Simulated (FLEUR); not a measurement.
**MnAs: a ladder in all numerical settings together**

Aim: see how far the moments and order energies of MnAs move with all numerical settings together, and what each rung costs.

Method: PBE; all-electron FLAPW, Dirac cores, scalar-relativistic bands, in FLEUR MaX-R8.1.

The database entry behind the starting cell differs from later determinations by our own check (0.1 to 0.3 % short, probably kX units), so it need not match the best structure at ambient conditions.

## (1) Starting point

The structure is hexagonal, space group P6_3/mmc (No. 194). The conventional cell has a = 3.710 Å, b = 3.710 Å, c = 5.691 Å, α = 90.00°, β = 90.00°, γ = 120.00°. Nearest to Mn lie 6 As at 2.57 Å and 2 Mn at 2.85 Å. Nearest to As lie 6 Mn at 2.57 Å. Farther neighbours are not listed.

Coordinates:

```xyz
4
Lattice="3.7100 0.0000 0.0000 -1.8550 3.2130 0.0000 0.0000 0.0000 5.6910" Properties=species:S:1:pos:R:3 pbc="T T T"
Mn    0.0000    0.0000    0.0000
Mn    0.0000    0.0000    2.8455
As    0.0000    2.1420    1.4227
As    1.8550    1.0710    4.2683
```

## (2) Rung 1 (Kmax 2.34 1/bohr, mesh 4×4×2), start ferro ++

Kmax, the angular cutoffs and the mesh rise along the ladder, not all at every rung.

inpgen writes inp.xml from crystal.txt; cutoffs, mixing, functional, smearing and local orbitals are then set in the file. The k list default-1 (kpts.xml, not shown) is a Γ-centred 4×4×2 mesh; where the ranks do not divide the number of points, some are split in two of half the weight.

inp.xml reads:

```
<?xml version="1.0" encoding="UTF-8" standalone="no"?>
<fleurInput fleurInputVersion="0.39">
   <comment>
      MnAs
   </comment>
   <calculationSetup>
      <cutoffs Kmax="2.34" Gmax="7.0" GmaxXC="7.0" numbands="0"/>
      <scfLoop itmax="90" minDistance="0.00002" maxIterBroyd="15" imix="Anderson" alpha="0.05" precondParam="0.0" spinf="2.0" sdNocoIR="T"/>
      <coreElectrons ctail="T" frcor="F" kcrel="0" coretail_lmax="0"/>
      <xcFunctional name="pbe" relativisticCorrections="F"/>
      <magnetism jspins="2"/>
      <soc l_soc="F" theta="0.0" phi="0.0" spav="F"/>
      <expertModes spex="0" secvar="F"/>
      <geometryOptimization l_f="F" forcealpha="1.0" forcemix="BFGS" epsdisp="0.00001" epsforce="0.00001"/>
      <ldaU l_linMix="F" mixParam="0.05" spinf="1.0"/>
   </calculationSetup>
   <cell>
      <bzIntegration valenceElectrons="60.0" mode="hist" fermiSmearingEnergy="0.00183747">
         <kPointListSelection listName="default-1"/>
         <xi:include xmlns:xi="http://www.w3.org/2001/XInclude" href="kpts.xml"> </xi:include>
      </bzIntegration>
      <xi:include xmlns:xi="http://www.w3.org/2001/XInclude" href="sym.xml"> </xi:include>
      <bulkLattice scale="1.0">
         <bravaisMatrix>
            <row-1>    7.0108839222282047     0.0000000000188973     0.0000000000000000</row-1>
            <row-2>   -3.5054419611141023     6.0716035796279417     0.0000000000000000</row-2>
            <row-3>    0.0000000000000000     0.0000000000000000    10.7544313750985996</row-3>
         </bravaisMatrix>
      </bulkLattice>
   </cell>
   <atomSpecies>
      <species name="Manganese 3.501" element="Mn" atomicNumber="25">
         <mtSphere radius="2.37" gridPoints="783" logIncrement="0.016"/>
         <atomicCutoffs lmax="6" lnonsphr="4"/>
         <electronConfig flipSpins="F">
            <coreConfig>(1s1/2) (2s1/2) (2p1/2) (2p3/2)</coreConfig>
            <valenceConfig>(3s1/2) (3p1/2) (3p3/2) (4s1/2) (3d3/2) (3d5/2)</valenceConfig>
            <stateOccupation state="(3d3/2)" spinUp="1.2505" spinDown="0.7495"/>
            <stateOccupation state="(3d5/2)" spinUp="3.0" spinDown="0.0"/>
         </electronConfig>
         <energyParameters s="4" p="4" d="3" f="4"/>
         <lo type="SCLO" l="0" n="3" eDeriv="0"/>
         <lo type="SCLO" l="1" n="3" eDeriv="0"/>
      </species>
      <species name="Arsenic (As)" element="As" atomicNumber="33">
         <mtSphere radius="2.37" gridPoints="783" logIncrement="0.016"/>
         <atomicCutoffs lmax="6" lnonsphr="4"/>
         <electronConfig flipSpins="F">
            <coreConfig>(1s1/2) (2s1/2) (2p1/2) (2p3/2) (3s1/2) (3p1/2) (3p3/2)</coreConfig>
            <valenceConfig>(4s1/2) (3d3/2) (3d5/2) (4p1/2) (4p3/2)</valenceConfig>
            <stateOccupation state="(4p1/2)" spinUp="0.500000" spinDown="0.500000"/>
            <stateOccupation state="(4p3/2)" spinUp="1.000000" spinDown="1.000000"/>
         </electronConfig>
         <energyParameters s="4" p="4" d="3" f="4"/>
      </species>
   </atomSpecies>
   <atomGroups>
      <atomGroup species="Manganese 3.501">
         <relPos label="                   1">.0000000000 .0000000000 .0000000000</relPos>
         <relPos label="                   2">.0000000000 .0000000000 1.000/2.000</relPos>
         <force calculate="T" relaxXYZ="TTT"/>
      </atomGroup>
      <atomGroup species="Arsenic (As)">
         <relPos label="                   3">1.000/3.000 -1.000/3.000 1.000/4.000</relPos>
         <relPos label="                   4">-1.000/3.000 1.000/3.000 -1.000/4.000</relPos>
         <force calculate="T" relaxXYZ="TTT"/>
      </atomGroup>
   </atomGroups>
   <output dos="F" band="F" slice="F">
      <bandDOS minEnergy="-.5*Htr" maxEnergy="0.5*Htr" sigma="0.015" storeEVData="T"/>
      <plotting iplot="0" polar="F">
         <plot TwoD="T" vec1="  1.0  0.0  0.0" vec2="  0.0  1.0  0.0" vec3="  0.0  0.0  1.0" zero="  0.0  0.0  0.0" file="plot"/>
      </plotting>
      <moessbauerParams electricFieldGradient="F" isomerShift="F" coreHyperfine="F" valenceHyperfine="F"/>
   </output>
</fleurInput>
```

crystal.txt reads:

```
MnAs
&input film=F cartesian=F /
3.70999999998  0.00000000001  0.00000000000
-1.85499999999  3.21295424802  0.00000000000
0.00000000000  0.00000000000  5.69100000000
1.8897261246
1.0 1.0 1.0

4
25 0.00000000000  0.00000000000  0.00000000000 : 3.501
25 0.00000000000  0.00000000000  0.50000000000 : 3.501
33 0.33333333333  0.66666666667  0.25000000000
33 0.66666666667  0.33333333333  0.75000000000

&kpt div1=4 div2=4 div3=2 gamma=T /
```

Started as:

```console
> OMP_NUM_THREADS=1 inpgen -f crystal.txt > inpgen.log  # inp.xml is then edited as shown
> OMP_NUM_THREADS=1 mpirun -n 4 fleur_MPI > fleur.log
```

Log:

```text
Welcome to FLEUR        (www.flapw.de)
      MaX-Release 8.1          (www.max-centre.eu)

 ========== k-point set info ==========
 Selected k-point list: default-1
 k-point list type: mesh
 4 x 4 x 2
 Number of k points: 8

 ------------Calculation Setup---------------------------
 Number of MPI-tasks      :            4
 Number of PE/node        :            4
 Number of OMP-threads    :            1
 k-points in parallel     :            4
 pe's per k-point         :            1
 No of k-point loops      :            2
 Eigenvalue solver        :       lapack
 Number of basis functions:          140
 Approximate size of matrices (H+S) per k-point:         0.000 GB
 --------------------------------------------------------
 Iteration:     1   Distance:      16.17205678 me/bohr^3
 Iteration:     2   Distance:      13.28149634 me/bohr^3
 Iteration:     3   Distance:       8.64771918 me/bohr^3
 Iteration:     4   Distance:       6.07929029 me/bohr^3
 Iteration:     5   Distance:       4.80400596 me/bohr^3
 Iteration:     6   Distance:       1.69619822 me/bohr^3
 Iteration:     7   Distance:       1.54717852 me/bohr^3
 Iteration:     8   Distance:       1.18465337 me/bohr^3
 Iteration:     9   Distance:       0.82552469 me/bohr^3
 Iteration:    10   Distance:       0.47289890 me/bohr^3
 Iteration:    11   Distance:       0.15368205 me/bohr^3
 Iteration:    12   Distance:       0.05167183 me/bohr^3
 Iteration:    13   Distance:       0.02117866 me/bohr^3
 Iteration:    14   Distance:       0.02407267 me/bohr^3
 Iteration:    15   Distance:       0.00399005 me/bohr^3
 Iteration:    16   Distance:       0.00362732 me/bohr^3
 Iteration:    17   Distance:       0.00232939 me/bohr^3
 Iteration:    18   Distance:       0.00072686 me/bohr^3
 Iteration:    19   Distance:       0.00028244 me/bohr^3
 Iteration:    20   Distance:       0.00010306 me/bohr^3
 Iteration:    21   Distance:       0.00009204 me/bohr^3
 Iteration:    22   Distance:       0.00003282 me/bohr^3
 Iteration:    23   Distance:       0.00000542 me/bohr^3

 ********************************************************************
 Run finished successfully
 Stop message:
   all done
 ********************************************************************

--- out.xml (last complete iteration) ---
<iteration numberForCurrentRun="   23" overallNumber="   23">
         [... left out ...]
         <bandgap value="0.0345518530" units="eV"/>
         <sumValenceSingleParticleEnergies value="-49.3551882488" units="Htr"/>
         <FermiEnergy value="0.2624436480" units="Htr"/>
         <valenceDensity>
            <mtCharges spin="1">
               <mtCharge atomType="1" total="8.2718434" s="1.1658091" p="3.1494265" d="3.9390380" f="0.0117740"/>
               <mtCharge atomType="2" total="6.5966265" s="0.7223081" p="0.8606205" d="4.9832726" f="0.0165898"/>
            </mtCharges>
            <mtCharges spin="2">
               <mtCharge atomType="1" total="5.4134596" s="1.1273099" p="3.1300696" d="1.1413942" f="0.0104073"/>
               <mtCharge atomType="2" total="6.7459454" s="0.7144556" p="1.0436678" d="4.9765804" f="0.0067426"/>
            </mtCharges>
            <spinDependentCharge spin="1" total="32.9087788" interstitial="3.1718390" mtSpheres="29.7369398"/>
            <spinDependentCharge spin="2" total="27.0912212" interstitial="2.7724113" mtSpheres="24.3188099"/>
            <totalCharge value="60.0000000000"/>
         </valenceDensity>
         [... left out ...]
         <magneticMomentsInMTSpheres units="muBohr">
            <globalMagMoment atomType="1" vec="0.00000   0.00000   2.85838"/>
            <localMagMoment atomType="1" vec="0.00000   0.00000   2.85838"/>
            <globalMagMoment atomType="2" vec="0.00000   0.00000  -0.14932"/>
            <localMagMoment atomType="2" vec="0.00000   0.00000  -0.14932"/>
         </magneticMomentsInMTSpheres>
         [... left out ...]
         <totalEnergy value="    -6838.8617371673" units="Htr">
            <sumOfEigenvalues value="    -3962.4390005203">
               <coreElectrons value="-3913.0838122714"/>
               <valenceElectrons value="-49.3551882488"/>
            </sumOfEigenvalues>
            <densityCoulombPotentialIntegral value="-10578.3063675726"/>
            <densityEffectivePotentialIntegral value="-10931.8559760705"/>
            <chargeDenXCDenIntegral value="-272.0312693166"/>
            <FockExchangeEnergyValence value="0.0000000000"/>
            <FockExchangeEnergyCore value="0.0000000000"/>
         [... left out ...]
            <tkbTimesEntropy value="0.0013734383"/>
            <freeEnergy value="-6838.8631106056"/>
            <extrapolationTo0K value="-6838.8624238865"/>
         </totalEnergy>
         <densityConvergence units="me/bohr^3">
            <chargeDensity spin="1" distance="0.0000040463"/>
            <chargeDensity spin="2" distance="0.0000031940"/>
            <overallChargeDensity distance="0.0000048787"/>
            <spinDensity distance="0.0000054173"/>
         </densityConvergence>
      </iteration>
```

Elapsed: 5.4 s, on 4 MPI ranks of Arm Neoverse V1, shared host; peak memory 0.18 GiB.

Spin moment in the muffin-tin sphere by atom:

```
atom  spin moment in the muffin-tin sphere (μB)
 Mn1                                       2.86
 Mn2                                       2.86
 As3                                      -0.15
 As4                                      -0.15
```

This step gave:

| Quantity | Value |
| --- | --- |
| free energy | -186094.9456 eV |
| program's band gap on this mesh (in a metal only a level spacing) | 0.03455 eV |
| magnetization | 5.818 μB |
| final state | ferromagnetic, with opposed induced moments |

After 23 cycles the largest moment stands at 2.86 μB.

## (3) Rung 1 (Kmax 2.34 1/bohr, mesh 4×4×2), start antiferro +-

The second start gives the energy difference between the two end states, the quantity that is followed up the ladder.

Changes to inp.xml since step 2:

```diff
@@ -44,2 +44,15 @@
       </species>
+      <species name="Manganese -3.501" element="Mn" atomicNumber="25">
+         <mtSphere radius="2.37" gridPoints="783" logIncrement="0.016"/>
+         <atomicCutoffs lmax="6" lnonsphr="4"/>
+         <electronConfig flipSpins="F">
+            <coreConfig>(1s1/2) (2s1/2) (2p1/2) (2p3/2)</coreConfig>
+            <valenceConfig>(3s1/2) (3p1/2) (3p3/2) (4s1/2) (3d3/2) (3d5/2)</valenceConfig>
+            <stateOccupation state="(3d3/2)" spinUp="0.7495" spinDown="1.2505"/>
+            <stateOccupation state="(3d5/2)" spinUp="0.0" spinDown="3.0"/>
+         </electronConfig>
+         <energyParameters s="4" p="4" d="3" f="4"/>
+         <lo type="SCLO" l="0" n="3" eDeriv="0"/>
+         <lo type="SCLO" l="1" n="3" eDeriv="0"/>
+      </species>
       <species name="Arsenic (As)" element="As" atomicNumber="33">
@@ -59,2 +72,5 @@
          <relPos label="                   1">.0000000000 .0000000000 .0000000000</relPos>
+         <force calculate="T" relaxXYZ="TTT"/>
+      </atomGroup>
+      <atomGroup species="Manganese -3.501">
          <relPos label="                   2">.0000000000 .0000000000 1.000/2.000</relPos>
```

Changes to crystal.txt since step 2:

```diff
@@ -10,3 +10,3 @@
 25 0.00000000000  0.00000000000  0.00000000000 : 3.501
-25 0.00000000000  0.00000000000  0.50000000000 : 3.501
+25 0.00000000000  0.00000000000  0.50000000000 : -3.501
 33 0.33333333333  0.66666666667  0.25000000000
```

Log:

```text
[banner, memory and clock lines left out]
Welcome to FLEUR        (www.flapw.de)
      MaX-Release 8.1          (www.max-centre.eu)

 ========== k-point set info ==========
 Selected k-point list: default-1
 k-point list type: mesh
 4 x 4 x 2
 Number of k points: 8

 [... set-up left out ...]
 Iteration:     1   Distance:      15.72408282 me/bohr^3
 Iteration:     2   Distance:      13.14231438 me/bohr^3
 Iteration:     3   Distance:       7.82173872 me/bohr^3
 Iteration:     4   Distance:       6.46846445 me/bohr^3
 Iteration:     5   Distance:       4.68504890 me/bohr^3
 Iteration:     6   Distance:       1.39087029 me/bohr^3
 Iteration:     7   Distance:       1.21346146 me/bohr^3
 Iteration:     8   Distance:       0.89354187 me/bohr^3
[... lines left out ...]
 Iteration:    19   Distance:       0.00060184 me/bohr^3
 Iteration:    20   Distance:       0.00010573 me/bohr^3
 Iteration:    21   Distance:       0.00009249 me/bohr^3
 Iteration:    22   Distance:       0.00004991 me/bohr^3
 Iteration:    23   Distance:       0.00004560 me/bohr^3
 Iteration:    24   Distance:       0.00001125 me/bohr^3

 ********************************************************************
 Run finished successfully
 Stop message:
   all done
 ********************************************************************

--- out.xml (last complete iteration) ---
<iteration numberForCurrentRun="   24" overallNumber="   24">
         [... left out ...]
         <bandgap value="0.0000000001" units="eV"/>
         <sumValenceSingleParticleEnergies value="-49.2596304780" units="Htr"/>
         <FermiEnergy value="0.2590331510" units="Htr"/>
         [... left out ...]
         <magneticMomentsInMTSpheres units="muBohr">
            <globalMagMoment atomType="1" vec="0.00000   0.00000   2.97703"/>
            <globalMagMoment atomType="2" vec="0.00000   0.00000  -2.97703"/>
            <globalMagMoment atomType="3" vec="0.00000   0.00000   0.00000"/>
         </magneticMomentsInMTSpheres>
         [... left out ...]
         <totalEnergy value="    -6838.8556350737" units="Htr">
            <sumOfEigenvalues value="    -3962.1485816612">
               <coreElectrons value="-3912.8889511831"/>
               <valenceElectrons value="-49.2596304780"/>
            </sumOfEigenvalues>
         [... left out ...]
            <freeEnergy value="-6838.8565839927"/>
            <extrapolationTo0K value="-6838.8561095332"/>
         </totalEnergy>
         <densityConvergence units="me/bohr^3">
            <chargeDensity spin="1" distance="0.0000075689"/>
            <chargeDensity spin="2" distance="0.0000075740"/>
            <overallChargeDensity distance="0.0000112534"/>
            <spinDensity distance="0.0000101326"/>
         </densityConvergence>
      </iteration>
```

Elapsed: 6.2 s, on 4 MPI ranks; peak memory 0.22 GiB.

Spin moment in the muffin-tin sphere by atom:

```
atom  spin moment in the muffin-tin sphere (μB)
 Mn1                                       2.98
 Mn2                                      -2.98
 As3                                       0.00
 As4                                       0.00
```

This step gave:

* free energy: -186094.7680 eV
* program's band gap on this mesh (in a metal only a level spacing): 1.00e-10 eV
* magnetization: 0 μB
* final state: antiferromagnetic

This start lies +88.8 meV a seeded atom from the first; its largest moment is 2.98 μB.

## (4) Rung 2 (Kmax 2.88 1/bohr, mesh 6×6×6), start ferro ++

The k list default-1 (kpts.xml, not shown) is a Γ-centred 6×6×6 mesh.

Changes to inp.xml since step 3:

```diff
@@ -6,3 +6,3 @@
    <calculationSetup>
-      <cutoffs Kmax="2.34" Gmax="7.0" GmaxXC="7.0" numbands="0"/>
+      <cutoffs Kmax="2.88" Gmax="8.6" GmaxXC="8.6" numbands="0"/>
       <scfLoop itmax="90" minDistance="0.00002" maxIterBroyd="15" imix="Anderson" alpha="0.05" precondParam="0.0" spinf="2.0" sdNocoIR="T"/>
@@ -33,3 +33,3 @@
          <mtSphere radius="2.37" gridPoints="783" logIncrement="0.016"/>
-         <atomicCutoffs lmax="6" lnonsphr="4"/>
+         <atomicCutoffs lmax="6" lnonsphr="6"/>
          <electronConfig flipSpins="F">
@@ -44,18 +44,5 @@
       </species>
-      <species name="Manganese -3.501" element="Mn" atomicNumber="25">
-         <mtSphere radius="2.37" gridPoints="783" logIncrement="0.016"/>
-         <atomicCutoffs lmax="6" lnonsphr="4"/>
-         <electronConfig flipSpins="F">
-            <coreConfig>(1s1/2) (2s1/2) (2p1/2) (2p3/2)</coreConfig>
-            <valenceConfig>(3s1/2) (3p1/2) (3p3/2) (4s1/2) (3d3/2) (3d5/2)</valenceConfig>
-            <stateOccupation state="(3d3/2)" spinUp="0.7495" spinDown="1.2505"/>
-            <stateOccupation state="(3d5/2)" spinUp="0.0" spinDown="3.0"/>
-         </electronConfig>
-         <energyParameters s="4" p="4" d="3" f="4"/>
-         <lo type="SCLO" l="0" n="3" eDeriv="0"/>
-         <lo type="SCLO" l="1" n="3" eDeriv="0"/>
-      </species>
       <species name="Arsenic (As)" element="As" atomicNumber="33">
          <mtSphere radius="2.37" gridPoints="783" logIncrement="0.016"/>
-         <atomicCutoffs lmax="6" lnonsphr="4"/>
+         <atomicCutoffs lmax="6" lnonsphr="6"/>
          <electronConfig flipSpins="F">
@@ -72,5 +59,2 @@
          <relPos label="                   1">.0000000000 .0000000000 .0000000000</relPos>
-         <force calculate="T" relaxXYZ="TTT"/>
-      </atomGroup>
-      <atomGroup species="Manganese -3.501">
          <relPos label="                   2">.0000000000 .0000000000 1.000/2.000</relPos>
```

Changes to crystal.txt since step 3:

```diff
@@ -10,3 +10,3 @@
 25 0.00000000000  0.00000000000  0.00000000000 : 3.501
-25 0.00000000000  0.00000000000  0.50000000000 : -3.501
+25 0.00000000000  0.00000000000  0.50000000000 : 3.501
 33 0.33333333333  0.66666666667  0.25000000000
@@ -14,2 +14,2 @@
 
-&kpt div1=4 div2=4 div3=2 gamma=T /
+&kpt div1=6 div2=6 div3=6 gamma=T /
```

Log:

```text
[banner, memory and clock lines left out]
Welcome to FLEUR        (www.flapw.de)
      MaX-Release 8.1          (www.max-centre.eu)

 ========== k-point set info ==========
 Selected k-point list: default-1
 k-point list type: mesh
 6 x 6 x 6
 Number of k points: 28

 [... set-up left out ...]
 Iteration:     1   Distance:       7.01654372 me/bohr^3
 Iteration:     2   Distance:       6.31460621 me/bohr^3
 Iteration:     3   Distance:       4.81626377 me/bohr^3
 Iteration:     4   Distance:       2.29504761 me/bohr^3
 Iteration:     5   Distance:       2.07530083 me/bohr^3
[...]
<sumOfEigenvalues value="    -3954.5240793667">
               <coreElectrons value="-3908.1540662629"/>
               <valenceElectrons value="-46.3700131038"/>
            </sumOfEigenvalues>
         [... left out ...]
            <freeEnergy value="-6839.4157486944"/>
            <extrapolationTo0K value="-6839.4154068606"/>
         </totalEnergy>
         <densityConvergence units="me/bohr^3">
            <chargeDensity spin="1" distance="0.0000037548"/>
            <chargeDensity spin="2" distance="0.0000033335"/>
            <overallChargeDensity distance="0.0000058946"/>
            <spinDensity distance="0.0000039592"/>
         </densityConvergence>
      </iteration>
```

It took 11 s on 4 MPI ranks; peak memory 0.19 GiB.

Numbers from this step:

| Property | Result |
| --- | --- |
| free energy | -186109.9836 eV |
| program's band gap on this mesh (in a metal only a level spacing) | 0.02169 eV |
| magnetization | 6.649 μB |
| final state | ferromagnetic, with opposed induced moments |
| largest moment | 3.371 μB |

The largest moment moves by +0.51 μB from rung 1, at 2.0 times its CPU time.

[end of part 1 of 3]

[Logs and program files are shortened in this print: banners, set-up blocks, solver, clock and traceback lines can be left out without a mark of their own.]

[Logs are printed without paths, hosts, clocks, repeated set-up lines and the standing remarks that a program may print on its own settings, such as how far it seeks lower states.]

[Hosts, paths, dates, database ids (printed as entryN), source tags and the programs' standing remarks are cut or masked in the printed files.]

[Where a cell is said to come from a database of computed structures, the database is the Materials Project.]
